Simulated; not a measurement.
```cif
data_tasi2
_symmetry_space_group_name_H-M 'P6_422'
_symmetry_Int_Tables_number 181
_cell_length_a 4.7839
_cell_length_b 4.7839
_cell_length_c 6.5700
_cell_angle_alpha 90.000
_cell_angle_beta 90.000
_cell_angle_gamma 120.000
_cell_volume 130.21
loop_
_atom_site_label
_atom_site_type_symbol
_atom_site_symmetry_multiplicity
_atom_site_Wyckoff_symbol
_atom_site_fract_x
_atom_site_fract_y
_atom_site_fract_z
_atom_site_occupancy
Ta1 Ta 3 c 0.00000 0.50000 0.33333 1
Si1 Si 6 i 0.31794 0.15897 0.33333 1
_calc_subject 'Effective band structure of TaSi2'
_calc_method 'DFT, r2SCAN, plane-wave PAW, default files, scalar-relativistic'
_calc_program 'unnamed code'
_calc_settings 'cutoff 500 eV, 12×12×6 k-mesh, Fermi-Dirac occupations, smearing width 0.05 eV, photon energies (21.2, 40.8, 400, 1486.7, 5950) eV, gaussian fwhm 0.2 eV, lorentzian fwhm at zero 0.2 eV, lorentzian slope 0.08 eV per eV, sample temperature 300 K, light linear, analyser angle 10 deg from the beam (unpolarised) or the polarisation (linear), emission gaussian fwhm 0.8 eV, DOS k mesh 12×12×8, DOS method tetrahedron, spectral half width 0.15 eV, supercell matrix ([2, 1, 0], [-1, 1, 0], [0, 0, 1]), primitive lattice ([2.39195, -1.380993, 0.0], [0.0, 2.761986, 0.0], [0.0, 0.0, 6.57]) Å, paw'
_calc_cost '1 run, 50 s in all on 4 threads of Intel Xeon Platinum 8259CL at 2.50GHz (Skylake/Cascade Lake), shared host (the runs of this entry)'
_calc_notes 'Spin–orbit coupling is left out, which matters for the heavy atoms here.'
_calc_least_gap_of_the_main_run_on_its_meshes_and_path 'under 0.05 eV or none'
_calc_weight_of_the_stored_levels_near_the_edges_6_ev_each_way_at_most_held_by_levels_of_under_half_a_state '70 %, in 16.6 levels a point'
_calc_strongest_listed_peak_within_13_ev_of_the_zero_at_1486p7_ev '2.4 eV binding, mostly Ta 5d'
_calc_strongest_listed_peak_within_13_ev_of_the_zero_at_21p2_ev '2.4 eV binding, mostly Ta 5d'
_calc_ta_5d_centre_of_the_filled_part '-3.51 eV (4.4 states an atom)'
```

[Logs are printed without paths, hosts, clocks, repeated set-up lines and the standing remarks that a program may print on its own settings, such as how far it seeks lower states.]

[Hosts, paths, dates, database ids (printed as entryN), source tags and the programs' standing remarks are cut or masked in the printed files.]

[Maps of the electrostatic potential energy from the program leave out the sawtooth potential of an applied field or a dipole correction, so their vacuum need not be flat; work functions include it.]
